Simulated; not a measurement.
**What do other settings change for glassy 61P2O5-28SrO-11Al2O3 (mol %) (97 atoms)?**

Density of this cell: 2.78 g/cm³. The cell holds 97 atoms: 22 P, 5 Sr, 4 Al and 66 O. Cell: a = 11.092 Å, b = 11.092 Å, c = 11.092 Å, α = 90.0°, β = 90.0°, γ = 90.0°. 97 atoms (22 P, 5 Sr, 4 Al, 66 O) placed at random at 2.77 g/cm³, melted at 4000 K for 10 ps at fixed volume with the Morse and Coulomb pair potential with partial charges (Pedone, Malavasi, Menziani, Cormack and Segre, J. Phys. Chem. B 110, 11780 (2006)). Quenched from 4000 K to 300 K at 500 K/ps and fixed volume, held 10 ps at zero pressure.

Geometry: as in the input.

Reference run: Kohn-Sham DFT, PBE, PAW (set soft_2), plane waves, cutoff 420 eV, Γ point, fixed occupations.

* r.m.s. force component: 1.627 eV/Å
* pressure: 2.499 GPa
* gap (highest filled to lowest empty level): 0.9929 eV
* SCF cycles: 11
* time: 27 s on 4 threads of Arm Neoverse V1, shared host

**Question.** The same geometry is run again with each of these changes. How far do the results move, and how long does each run take?
- functional HSE06
- functional r2SCAN (500 eV)
- functional LDA
- functional PBE0
- functional PBEsol
- functional B3LYP

Differences are against the plane-wave reference (Kohn-Sham DFT, PBE, PAW (set soft_2), plane waves), whose r.m.s. force component is 1.63 eV/Å. Times are for 4 threads of Arm Neoverse V1, shared host. The reference's time includes grids, which some other runs skip.

| run | Δ force, r.m.s. (meV/Å) | share of r.m.s. force (%) | Δ pressure (GPa) | Δ gap (eV) | cycles | time | host memory (GiB) |
| --- | --- | --- | --- | --- | --- | --- | --- |
| reference | - | - | - | - | 11 | 27 s | 1.7 |
| functional HSE06 | 335 | 20.6 | -5.52 | 1.74 | 19 | 5.7 min | 4.2 |
| functional r2SCAN (500 eV) | 246 | 15.1 | -5.13 | 0.652 | 11 | 62 s | 3.5 |
| functional LDA | 235 | 14.4 | -7.13 | 0.0075 | 12 | 28 s | 1.6 |
| functional PBE0 | 337 | 20.7 | -5.61 | 2.52 | 20 | 5.8 min | 4.2 |
| functional PBEsol | 83.8 | 5.15 | -2.94 | -0.0082 | 12 | 27 s | 1.7 |
| functional B3LYP | 287 | 17.7 | -3.75 | 2.07 | 19 | 5.5 min | 4.2 |

Among the changes of functional, dispersion, potentials or spin set against this reference, functional PBE0 moves the forces most, by 337 meV/Å r.m.s. (21 %). The gap changes by +1.74 eV with HSE06. 

[Hosts, paths, dates, database ids (printed as entryN), source tags and the programs' standing remarks are cut or masked in the printed files.]
